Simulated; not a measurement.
# Optical response of a layer of WO2 (model structure)

A sheet has no bulk dielectric constant, so the results for WO2 (model structure) are given per area. The cell was made here by substitution or stacking, whether or not such a phase is known.

Main program and level: unnamed code; DFT, PBE, plane-wave PAW, default files, scalar-relativistic, independent-particle optical response without local fields.

## (1) Set-up

The cell holds 3 atoms: 1 W and 2 O. Cell: a = 2.580 Å, b = 2.580 Å, c = 28.871 Å, α = 90.0°, β = 90.0°, γ = 120.0°. All S replaced by O in a single layer of WS2. Vacuum lies along c. The height across the vacuum is the one that the program set for its solve, not the one typed.

## (2) Relaxation

Spectra hang on bond lengths, so the cell is first brought to its minimum.

This step: DFT, PBE, plane-wave PAW, default files, scalar-relativistic, relaxation.

File input.yaml:

```yaml
crystal:
  lattice:
    - [2.57990323, 0.0, 0.0]
    - [-1.28995161, 2.23426173, 0.0]
    - [0.0, 0.0, 19.125]
  atoms:
    - { symbol: W, position: [0.0, 0.0, 0.5] }
    - { symbol: O, position: [0.33333333, 0.66666667, 0.43371811] }
    - { symbol: O, position: [0.33333333, 0.66666667, 0.56628189] }
  periodic: [true, true, false]
kpoints:
  mp_grid: { grid: [12, 12, 1] }
scf:
  occupations: { method: fermi_dirac, width: 0.05 }
hamiltonian:
  xc: pbe
  pseudopotentials: { kind: paw }
output:
  forces: true
  stress: true
relax:
  f_tol: 0.02
  max_steps: 50
  cell: {}
```

Run with:

```console
> dft run input.yaml --threads 4 --pin off --max-ram 8192MiB --backend cpu --events-out ev --progress --plain --runs-dir out
```

Numbers of over 12 decimals in the logs are rounded to 6 here.

The log of the run:

```text
Warning: crystal.periodic: the lattice vector that does not repeat stood 0.000° off the slab's normal, 19.125 Å along it as the deck builds it. The run solves the slab on a vector along the normal, 28.871 Å long, with every atom where it was (on the deck's vector they left 16.59 Å outside them, and the widest stretch free of ions among them is 1.27 Å). A fractional position that the run reports is one of the run's ce [...]
crystal.periodic: the lattice vector that does not repeat stood 0.000° off the slab's normal, 19.125 Å along it as the deck builds it. The run solves the slab on a vector along the normal, 28.871 Å long, with every atom where it was (on the deck's vector they left 16.59 Å outside them, and the widest stretch free of ions among them is 1.27 Å). A fractional position that the run reports is one of the run's cell, which [...]
Engine: dft, x86_64-unknown-linux-gnu
Pseudopotentials: kind: paw
Pseudopotential: W, paw, valence charge 14, recommended cutoff 420 eV (normal), W.paw
Pseudopotential: O, paw, valence charge 6, recommended cutoff 420 eV (normal), O.paw
Functional definition: PBE
  parameter kappa = 0.804
  parameter beta = 0.066725
  exchange = pbe_x(kappa = kappa, mu = beta*pi^2/3)
  correlation = pbe_c(beta = beta)
Crystal: 3 atoms, lattice volume = 166.415 Å³
Basis set: ecut = 420 eV, 3331 PW (Γ), exchange–correlation on 36×36×400 points (8 copies of the dense FFT grid, shifted against one another)
Bands: 17, of which v1, the nominal top of the filled ones, is band 13 counted from 1 (12 counted from 0)
Symmetry: 12 space group operations
Space group: P-6m2 (ITA 187), of the structure as read, at distance tolerance 5.5e-5 Å
k-points: 19 of 144 (time reversal used)
Non-local potential: W, projectors of the file, l = 0: 3, l = 1: 2, l = 2: 2, l = 3: 1
Non-local potential: O, projectors of the file, l = 0: 2, l = 1: 2, l = 2: 1
PAW form: soft (Blöchl's): semilocal exchange-correlation on the pseudo side does not see the compensation charge
PAW one-centre angular grid: W, 590 points (default); XC on 64 Gauss nodes
PAW one-centre angular grid: O, 110 points (default); XC on 64 Gauss nodes
Initial density: superposition of atomic densities (neutral atoms: chi_scale 0, normalization atom), corrected by the library's trained network
Initial wavefunctions: pseudopotential atomic-orbital guess
Functional: x = pbe(κ = 0.804, μ = 0.219515), c = pbe(β = 0.066725)
SCF iter   1: F=—  HF=-11518.940789 eV  |F-HF|=—  |Δ(HF+E_count)|=         —  Δρ=7.23e-3  dr2=9.35e-2  ethr=1.77e-3  ⟨swp⟩=15.9  Hψ=3506  notcnv=0
preconditioner: auto → Resta (q_TF=auto, 2.002 Å⁻¹)  ε∞=1.8  [insulator: Δε(μ)=2.821 eV  Ē_g=13.260 eV  σ=0.050 eV  W_gap=1.00  n_scr=18 (ndim 8)  ℏωp=12.2 eV  f_vac=0.808  D(μ)=0.00/eV (n_scr^D=0)  ε∞_Penn≈1.8  vacuum switching on, ρ_ref=1.3e-2 e/Å³]
SCF iter   2: F=—  HF=-11518.936795 eV  |F-HF|=—  |Δ(HF+E_count)|=   3.99e-3  Δρ=5.29e-3  dr2=4.76e-2  ethr=3.59e-4  ⟨swp⟩=4.7  Hψ=975  notcnv=0
SCF iter   3: F=—  HF=-11518.928100 eV  |F-HF|=—  |Δ(HF+E_count)|=   8.69e-3  Δρ=1.84e-3  dr2=3.51e-3  ethr=1.83e-4  ⟨swp⟩=3.3  Hψ=646  notcnv=0
SCF iter   4: F=—  HF=-11518.929269 eV  |F-HF|=—  |Δ(HF+E_count)|=   1.17e-3  Δρ=4.19e-4  dr2=2.34e-4  ethr=1.35e-5  ⟨swp⟩=3.6  Hψ=780  notcnv=0
SCF iter   5: F=—  HF=-11518.929243 eV  |F-HF|=—  |Δ(HF+E_count)|=   2.52e-5  Δρ=1.05e-4  dr2=1.52e-5  ethr=8.99e-7  ⟨swp⟩=3.7  Hψ=745  notcnv=0
SCF iter   6: F=—  HF=-11518.929256 eV  |F-HF|=—  |Δ(HF+E_count)|=   1.28e-5  Δρ=3.31e-5  dr2=1.70e-6  ethr=5.86e-8  ⟨swp⟩=3.4  Hψ=714  notcnv=0
SCF iter   7: F=-11518.929256 eV  HF=-11518.929256 eV  |F-HF|=1.69e-8  |Δ(HF+E_count)|=   2.78e-8  Δρ=8.39e-6  dr2=5.98e-8  ethr=3.85e-10  ⟨swp⟩=8.5  Hψ=2493  notcnv=0
SCF 1 converged in 7 iterations: F = -11518.929256 eV  dr2 = 5.98e-8
  greatest PAW one-centre occupation: 0.999 electrons in one spin orbital (limit 2), on the W atom at site 0 (counted from 0), in its partial waves of l = 0
relax step   1: F+E_penalty+E_count = -11518.92925624 eV  Δ(F+E_penalty+E_count) = +0.000e0 eV  max|allowed force component| = 1.794e0 eV/Å  Δτ_max = 0.0000 Å  P = +51.829 N/m  Ω = 166.415 Å³  fix = [c, alpha, beta]  reactions: c +0.000 N/m  (7 SCF iters, dr2 threshold 1.00e-7 eV, accepted)
Crystal: 3 atoms, lattice volume = 183.122 Å³
Basis set: ecut = 420 eV, 3619 PW (Γ), exchange–correlation on 36×36×400 points (8 copies of the dense FFT grid, shifted against one another)
Initial density: handed on by an earlier stage of this run
Initial wavefunctions: those handed on with the density
iter 1 solved again at ethr=2.52e-4 eV; its pass at ethr=3.10e-3 eV (dr2=6.56e-2 eV) is discarded
SCF iter   1: F=—  HF=-11520.162037 eV  |F-HF|=—  |Δ(HF+E_count)|=         —  Δρ=5.92e-3  dr2=6.65e-2  ethr=2.52e-4  ⟨swp⟩=3.2  Hψ=3407  notcnv=0
preconditioner: auto → Resta (q_TF=auto, 1.971 Å⁻¹)  ε∞=1.9  [insulator: Δε(μ)=2.405 eV  Ē_g=12.539 eV  σ=0.050 eV  W_gap=1.00  n_scr=18 (ndim 8)  ℏωp=11.6 eV  f_vac=0.813  D(μ)=0.00/eV (n_scr^D=0)  ε∞_Penn≈1.9  vacuum switching on, ρ_ref=1.1e-2 e/Å³]
SCF iter   2: F=—  HF=-11520.142256 eV  |F-HF|=—  |Δ(HF+E_count)|=   1.98e-2  Δρ=1.80e-3  dr2=7.69e-3  ethr=2.52e-4  ⟨swp⟩=3.2  Hψ=718  notcnv=0
SCF iter   3: F=—  HF=-11520.142286 eV  |F-HF|=—  |Δ(HF+E_count)|=   3.00e-5  Δρ=1.63e-3  dr2=5.52e-3  ethr=2.96e-5  ⟨swp⟩=3.7  Hψ=900  notcnv=0
SCF iter   4: F=—  HF=-11520.141302 eV  |F-HF|=—  |Δ(HF+E_count)|=   9.83e-4  Δρ=5.69e-4  dr2=2.62e-4  ethr=2.12e-5  ⟨swp⟩=3.3  Hψ=617  notcnv=0
SCF iter   5: F=—  HF=-11520.141375 eV  |F-HF|=—  |Δ(HF+E_count)|=   7.21e-5  Δρ=9.00e-5  dr2=8.53e-6  ethr=1.01e-6  ⟨swp⟩=3.7  Hψ=766  notcnv=0
SCF iter   6: F=—  HF=-11520.141373 eV  |F-HF|=—  |Δ(HF+E_count)|=   1.50e-6  Δρ=3.80e-5  dr2=1.35e-6  ethr=3.28e-8  ⟨swp⟩=3.5  Hψ=704  notcnv=0
SCF iter   7: F=-11520.141373 eV  HF=-11520.141373 eV  |F-HF|=4.73e-8  |Δ(HF+E_count)|=   1.49e-7  Δρ=6.89e-6  dr2=6.01e-8  ethr=1.15e-9  ⟨swp⟩=9.5  Hψ=1937  notcnv=0
SCF 2 converged in 7 iterations: F = -11520.141373 eV  dr2 = 6.01e-8
  greatest PAW one-centre occupation: 1.000 electrons in one spin orbital (limit 2), on the W atom at site 0 (counted from 0), in its partial waves of l = 0
relax step   2: F+E_penalty+E_count = -11520.14137285 eV  Δ(F+E_penalty+E_count) = -1.212e0 eV  max|allowed force component| = 5.116e-1 eV/Å  Δτ_max = 0.0102 Å  P = +19.629 N/m  Ω = 183.122 Å³  energy of the carried Pulay correction = -1.509e-2 eV  fix = [c, alpha, beta]  reactions: c +0.000 N/m  (7 SCF iters, dr2 threshold 3.00e-7 eV, accepted)
Crystal: 3 atoms, lattice volume = 195.074 Å³
Basis set: ecut = 420 eV, 3829 PW (Γ), exchange–correlation on 36×36×400 points (8 copies of the dense FFT grid, shifted against one another)
iter 1 solved again at ethr=6.53e-5 eV; its pass at ethr=3.10e-3 eV (dr2=1.70e-2 eV) is discarded
SCF iter   1: F=—  HF=-11520.421393 eV  |F-HF|=—  |Δ(HF+E_count)|=         —  Δρ=3.21e-3  dr2=1.79e-2  ethr=6.53e-5  ⟨swp⟩=3.5  Hψ=3355  notcnv=0
preconditioner: auto → none  [insulator: Δε(μ)=1.715 eV  Ē_g=12.008 eV  σ=0.050 eV  W_gap=1.00  n_scr=16 (ndim 8)  ℏωp=11.3 eV  f_vac=0.813  D(μ)=0.00/eV (n_scr^D=0)  ε∞_Penn≈1.9]
SCF iter   2: F=—  HF=-11520.416916 eV  |F-HF|=—  |Δ(HF+E_count)|=   4.48e-3  Δρ=1.38e-3  dr2=2.14e-3  ethr=6.53e-5  ⟨swp⟩=2.9  Hψ=675  notcnv=0
SCF iter   3: F=—  HF=-11520.417279 eV  |F-HF|=—  |Δ(HF+E_count)|=   3.64e-4  Δρ=1.01e-3  dr2=2.30e-3  ethr=8.23e-6  ⟨swp⟩=3.8  Hψ=865  notcnv=0
SCF iter   4: F=—  HF=-11520.416936 eV  |F-HF|=—  |Δ(HF+E_count)|=   3.43e-4  Δρ=4.28e-4  dr2=1.41e-4  ethr=8.23e-6  ⟨swp⟩=3.0  Hψ=533  notcnv=0
SCF iter   5: F=—  HF=-11520.416974 eV  |F-HF|=—  |Δ(HF+E_count)|=   3.76e-5  Δρ=8.65e-5  dr2=5.47e-6  ethr=5.41e-7  ⟨swp⟩=3.7  Hψ=697  notcnv=0
SCF iter   6: F=-11520.416977 eV  HF=-11520.416977 eV  |F-HF|=3.58e-8  |Δ(HF+E_count)|=   3.13e-6  Δρ=1.54e-5  dr2=1.97e-7  ethr=1.15e-9  ⟨swp⟩=7.7  Hψ=2277  notcnv=0
SCF 3 converged in 6 iterations: F = -11520.416977 eV  dr2 = 1.97e-7
relax step   3: F+E_penalty+E_count = -11520.41697723 eV  Δ(F+E_penalty+E_count) = -2.756e-1 eV  max|allowed force component| = 1.681e-1 eV/Å  Δτ_max = 0.0163 Å  P = +4.008 N/m  Ω = 195.074 Å³  energy of the carried Pulay correction = -2.504e-2 eV  fix = [c, alpha, beta]  reactions: c +0.000 N/m  (6 SCF iters, dr2 threshold 3.00e-7 eV, accepted)
[...]
relax step   4: F+E_penalty+E_count = -11520.42898364 eV  Δ(F+E_penalty+E_count) = -1.201e-2 eV  max|allowed force component| = 4.326e-2 eV/Å  Δτ_max = 0.0022 Å  P = +0.453 N/m  Ω = 198.205 Å³  energy of the carried Pulay correction = -2.754e-2 eV  fix = [c, alpha, beta]  reactions: c +0.000 N/m  (6 SCF iters, dr2 threshold 3.00e-7 eV, accepted)
[...]
relax step   5: F+E_penalty+E_count = -11520.42890773 eV  Δ(F+E_penalty+E_count) = +7.591e-5 eV  max|allowed force component| = 6.604e-3 eV/Å  Δτ_max = 0.0005 Å  P = +0.016 N/m  Ω = 198.567 Å³  energy of the carried Pulay correction = -2.782e-2 eV  fix = [c, alpha, beta]  reactions: c +0.000 N/m  (5 SCF iters, dr2 threshold 3.00e-7 eV, accepted)
[...]
relax step   6: F+E_penalty+E_count = -11520.51532612 eV  Δ(F+E_penalty+E_count) = -8.642e-2 eV  max|allowed force component| = 2.102e-2 eV/Å  Δτ_max = 0.0000 Å  P = +2.076 N/m  Ω = 198.567 Å³  fix = [c, alpha, beta]  reactions: c +0.000 N/m  stress off target by 2.08e0 N/m on what of the cell is left free  SCF on the basis re-selected at this cell (its energy is not comparable with the rows above)  (9 SCF iters)
[...]
relax step   7: F+E_penalty+E_count = -11520.51859991 eV  Δ(F+E_penalty+E_count) = -3.274e-3 eV  max|allowed force component| = 1.754e-3 eV/Å  Δτ_max = 0.0031 Å  P = +0.244 N/m  Ω = 200.551 Å³  energy of the carried Pulay correction = -1.610e-3 eV  fix = [c, alpha, beta]  reactions: c +0.000 N/m  (5 SCF iters, dr2 threshold 3.00e-7 eV, accepted)
[...]
relax step   8: F+E_penalty+E_count = -11520.51844070 eV  Δ(F+E_penalty+E_count) = +1.592e-4 eV  max|allowed force component| = 3.392e-3 eV/Å  Δτ_max = 0.0007 Å  P = +0.011 N/m  Ω = 200.827 Å³  energy of the carried Pulay correction = -1.844e-3 eV  fix = [c, alpha, beta]  reactions: c +0.000 N/m  (5 SCF iters, dr2 threshold 9.46e-8 eV, accepted)
iter 1 solved again at ethr=1.06e-7 eV; its pass at ethr=3.10e-3 eV (dr2=2.77e-5 eV) is discarded
SCF iter   1: F=—  HF=-11520.519904 eV  |F-HF|=—  |Δ(HF+E_count)|=         —  Δρ=6.67e-5  dr2=8.66e-7  ethr=1.06e-7  ⟨swp⟩=7.6  Hψ=5023  notcnv=0
SCF iter   2: F=—  HF=-11520.520167 eV  |F-HF|=—  |Δ(HF+E_count)|=   2.63e-4  Δρ=3.41e-5  dr2=6.84e-7  ethr=3.33e-9  ⟨swp⟩=3.9  Hψ=804  notcnv=0
SCF iter   3: F=—  HF=-11520.520266 eV  |F-HF|=—  |Δ(HF+E_count)|=   9.91e-5  Δρ=2.24e-5  dr2=4.29e-7  ethr=2.63e-9  ⟨swp⟩=3.2  Hψ=608  notcnv=0
SCF iter   4: F=—  HF=-11520.520349 eV  |F-HF|=—  |Δ(HF+E_count)|=   8.32e-5  Δρ=3.49e-6  dr2=4.66e-9  ethr=1.65e-9  ⟨swp⟩=3.4  Hψ=655  notcnv=0
SCF iter   5: F=—  HF=-11520.520356 eV  |F-HF|=—  |Δ(HF+E_count)|=   7.15e-6  Δρ=5.48e-7  dr2=2.32e-10  ethr=1.79e-11  ⟨swp⟩=4.6  Hψ=898  notcnv=0
SCF iter   6: F=—  HF=-11520.520356 eV  |F-HF|=—  |Δ(HF+E_count)|=   1.35e-7  Δρ=2.50e-7  dr2=3.07e-11  ethr=1.00e-12  ⟨swp⟩=3.7  Hψ=802  notcnv=0
SCF iter   7: F=-11520.520356 eV  HF=-11520.520356 eV  |F-HF|=3.96e-8  |Δ(HF+E_count)|=   7.20e-8  Δρ=9.63e-8  dr2=4.70e-12  ethr=1.00e-12  ⟨swp⟩=11.8  Hψ=2374  notcnv=0
SCF 9 converged in 7 iterations: F = -11520.520356 eV  dr2 = 4.70e-12
relax step   9: F+E_penalty+E_count = -11520.52035631 eV  Δ(F+E_penalty+E_count) = -1.916e-3 eV  max|allowed force component| = 3.792e-3 eV/Å  Δτ_max = 0.0000 Å  P = +0.028 N/m  Ω = 200.827 Å³  fix = [c, alpha, beta]  reactions: c +0.000 N/m  stress off target by 2.77e-2 N/m on what of the cell is left free  SCF on the basis re-selected at this cell (its energy is not comparable with the rows above)  (7 SCF iters)
basis re-selected at this cell: Δ(F+E_penalty+E_count) = -1.916e-3 eV, ΔP = +0.017 N/m vs the last step (what re-selecting the basis moved, of the pressure what is left beyond the Pulay correction that the steps carried, after the strain that the cell walked since its last selection, with what the two solves' SCF thresholds leave and, on support functions, any second-order correction that the steps lacked; it is no m [...]
SCF converged after 7 iterations
Free energy (F): -11520.520356 eV
Harris-Foulkes:  -11520.520356 eV  (|F-HF|=3.96e-8)
Internal energy: -11520.520356 eV  (E = F + TS)
E sigma→0 (E₀):  -11520.520356 eV
Entropy (-TS):   -0.000000 eV (-0.000 meV/atom)
Fermi energy:    -5.650908 eV
--- Per-component energies (eV) ---
  E_band       = -703.300788
  E_kinetic    = 800.105134
  E_local      = -55086.297240  (includes V_loc(G=0)·N_el)
  E_nonlocal   = 94.453163
  E_hartree    = 27055.103900
  E_xc         = -414.205124
  E_vxc        = -426.648790  (∫ρ·V_xc dr)
  E_paw        = -8877.489778  (= ΣΔE_a)
  E_vpaw       = -195.125657  (= ΣTr[D̂ρ^β])
  E_aug_tail   = 0.004752  (compensation charges beyond the density's cutoff)
  E_ewald      = 24907.804837
  E_smearing   = -0.000000  (= −TS)
  E_closure    = 0.000000  (closes the sum)
  Σ components = -11520.520356   (vs F -11520.520356, Δ=0.00e0)
--- Forces (eV/Å), atoms counted from 1 ---
  atom   1  W      0.00000000    -0.00000000    -0.00000000
  atom   2  O      0.00000000    -0.00000000    -0.00379250
  atom   3  O      0.00000000    -0.00000000     0.00379250
  max |Σ_I F_I| component: 8.33e-17 eV/Å
--- 2D stress c σ (N/m, compression-positive) ---
        0.027671       0.000000      -0.000000
        0.000000       0.027671       0.000000
       -0.000000       0.000000       0.000000
  P = ½ c Tr σ = 0.0277 N/m
--- Relaxed structure (7 steps of the walk, 7 accepted, 2 SCFs on fresh bases) ---
  F+E_penalty+E_count = -11520.52035631 eV   max|allowed force component| = 3.792e-3 eV/Å   (the final SCF, on the basis selected at the relaxed cell)
  cell:  # Å, volume = 200.8265 Å³
    - [2.834116, -3.1711995996958588e-9, 0]
    - [-1.417058, 2.454416, 0]
    - [0, 0, 28.870564585]
  atoms:
    - { symbol: W, position: [-4.11193674528733e-18, 0, 0.331220] }
    - { symbol: O, position: [0.333333, 0.666667, 0.288416] }
    - { symbol: O, position: [0.333333, 0.666667, 0.374024] }
```

It took 21 s on 4 threads of Intel Xeon Platinum 8488C (Sapphire Rapids), shared host; peak memory 0.49 GiB; 48 s of CPU time.

With the open boundary the program solves in a cell lengthened to 28.9 Å along the normal; volumes below are of that cell.

The steps of the relaxation:

```csv
step,energy less that of the first step (eV),largest force component (eV/Å),volume (Å³)
1,0.0000,1.7938,166.42
2,-1.2121,0.5116,183.12
3,-1.4877,0.1681,195.07
4,-1.4997,0.0433,198.21
5,-1.4997,0.0066,198.57
6*,-1.5861,0.0210,198.57
7,-1.5893,0.0018,200.55
8,-1.5892,0.0034,200.83
9*,-1.5911,0.0038,200.83
```

Relaxation steps marked * repeat the geometry before them on a plane-wave basis chosen anew for their cell, so energy and pressure can jump there.

Forces are held to the 12 operations that the run works with; a distortion that breaks them can't arise in this run.

```csv
cell as run,before,after,change
a (Å),2.580,2.834,+9.9 %
b (Å),2.580,2.834,+9.9 %
```

The atoms that moved most (Å, along periodic axes as changes of fractional coordinates times the final cell, across vacuum about the mean position):

```
atom     dx     dy      dz  length
  O2  0.000  0.000   0.032   0.032
  O3  0.000  0.000  -0.032   0.032
```

The relaxed structure:

```xyz
3
Lattice="2.8341 0.0000 0.0000 -1.4171 2.4544 0.0000 0.0000 0.0000 28.8706" Properties=species:S:1:pos:R:3
W     0.0000    0.0000    9.5625
O     0.0000    1.6363    8.3267
O     0.0000    1.6363   10.7983
```

The relaxation ends with a largest force component of 0.0038 eV/Å.

## (3) Ground state and bands

First the ground state: is it a metal or has it a gap?

This step: DFT, PBE, plane-wave PAW, default files, scalar-relativistic, ground state.

The cell differs from the one that the last finished run ended in (c 28.871 → 17.470 Å).

File input.yaml:

```yaml
crystal:
  lattice:
    - [2.8341158593, -3.2e-09, 0.0]
    - [-1.4170579269, 2.454416333, 0.0]
    - [0.0, 0.0, 17.47]
  atoms:
    - { symbol: W, position: [0.0, 0.0, 0.5] }
    - { symbol: O, position: [0.3333333333, 0.6666666667, 0.4292631814] }
    - { symbol: O, position: [0.3333333333, 0.6666666667, 0.5707368186] }
kpoints:
  mp_grid: { grid: [11, 11, 1] }
  band_path:
    path:
      - [0.0, 0.0, 0.0]
      - [0.5, 0.0, 0.0]
      - [0.33333333, 0.33333333, 0.0]
      - [0.0, 0.0, 0.0]
    npoints: 20
scf:
  occupations: { method: fermi_dirac, width: 0.05 }
  n_extra_bands: 7
hamiltonian:
  xc: pbe
  pseudopotentials: { kind: paw }
output:
  forces: true
  stress: true
  populations: true
  write_bands: true
```

The log of the run:

```text
[...]
Crystal: 3 atoms, lattice volume = 121.523 Å³
Basis set: ecut = 420 eV, 2387 PW (Γ), exchange–correlation on 40×40×240 points (8 copies of the dense FFT grid, shifted against one another)
Bands: 20, of which v1, the nominal top of the filled ones, is band 13 counted from 1 (12 counted from 0)
Symmetry: 12 space group operations
[...]
k-points: 16 of 121 (time reversal used)
[...]
SCF iter   1: F=—  HF=-11520.529385 eV  |F-HF|=—  |Δ(HF+E_count)|=         —  Δρ=6.78e-3  dr2=7.91e-2  ethr=1.77e-3  ⟨swp⟩=8.6  Hψ=2206  notcnv=0
[...]
SCF iter   7: F=-11520.520281 eV  HF=-11520.520281 eV  |F-HF|=1.04e-10  |Δ(HF+E_count)|=   1.17e-7  Δρ=3.05e-6  dr2=5.93e-9  ethr=3.11e-10  ⟨swp⟩=7.1  Hψ=1527  notcnv=0
SCF 1 converged in 7 iterations: F = -11520.520281 eV  dr2 = 5.93e-9
[...]
NSCF: frozen V_eff on 61 k-points
SCF converged after 7 iterations
Free energy (F): -11520.520281 eV
[...]
Internal energy: -11520.520281 eV  (E = F + TS)
E sigma→0 (E₀):  -11520.520281 eV
Entropy (-TS):   -0.000000 eV (-0.000 meV/atom)
Fermi energy:    -0.102226 eV
[...]
--- Forces (eV/Å), atoms counted from 1 ---
  atom   1  W     -0.00000000    -0.00000000     0.00000000
  atom   2  O      0.00000000    -0.00000000    -0.00366288
  atom   3  O      0.00000000    -0.00000000     0.00366288
  max |Σ_I F_I| component: 3.24e-16 eV/Å
--- Stress (GPa, compression-positive) ---
        0.015324      -0.000000       0.000000
        0.000000       0.015324       0.000000
        0.000000       0.000000       0.013776
  P = ⅓ Tr σ = 0.0148 GPa (0.148 kbar)
--- Band table (eV; the first three rows and the last of 16) ---
  k-point 0: bands = [... 9 lower, -5.3233, -5.3233, -4.3540, -0.8248, 1.0772, 1.0772, 2.0275, 2.1039, ... 3 higher]
  k-point 1: bands = [... 9 lower, -5.6309, -5.4822, -4.1731, -1.1093, 1.1170, 1.2317, 1.9627, 2.3214, ... 3 higher]
  k-point 2: bands = [... 9 lower, -6.1574, -5.8695, -4.0439, -1.8463, 1.2788, 1.6131, 1.8862, 2.8608, ... 3 higher]
  k-point 15: bands = [... 9 lower, -6.1679, -5.3913, -4.6429, -2.4804, 0.7090, 3.5007, 3.6564, 4.2172, ... 3 higher]
--- Löwdin populations: 3 sites ---
  site symbol       q [e]
     0      W     12.7308
     1      O      6.5544
     2      O      6.5544
  spilling = 0.006166 (of n_electrons = 26.000000)
```

The job ended after 6.8 s (4 threads; peak memory 0.48 GiB; 12 s of CPU time).

In the SCF lines HF is the Harris–Foulkes energy and dr2 the Hartree energy of the density residual, in eV; the loop may stop once dr2 is under the threshold and the program's other checks hold. Hψ counts applications of the Hamiltonian.

This step gave:

```
free energy                  : -11520.5203 eV
Fermi energy                 : -0.1022 eV
gap by band count            : 1.534 eV
electrons                    : 26
symmetry operations          : 12
gap on the path              : 1.370 eV
least direct gap on the path : 1.902 eV
```

There is a gap, 1.37 eV on the path, so no carriers' term is needed.

Electronic bands along the path, in eV, zero at the Fermi level; v1 is the highest filled band, c1 the lowest empty one:

```
  point     v4     v3     v2     v1    c1    c2    c3    c4
      Γ  -5.22  -5.22  -4.25  -0.72  1.18  1.18  2.13  2.21
halfway  -6.10  -5.64  -3.99  -2.31  1.64  2.00  2.15  3.44
      M  -6.79  -4.74  -4.26  -2.17  2.47  2.93  2.93  4.43
halfway  -5.81  -5.27  -4.32  -2.44  1.53  3.27  3.49  4.35
      K  -6.44  -5.16  -4.64  -2.31  0.65  3.67  3.81  4.32
halfway  -6.06  -5.46  -3.90  -2.64  1.72  2.28  2.29  3.67
      Γ  -5.22  -5.22  -4.25  -0.72  1.18  1.18  2.13  2.21
```

(Part 1 of 2 ends here.)

[Logs are printed without paths, hosts, clocks, repeated set-up lines and the standing remarks that a program may print on its own settings, such as how far it seeks lower states.]

[Hosts, paths, dates, database ids (printed as entryN), source tags and the programs' standing remarks are cut or masked in the printed files.]
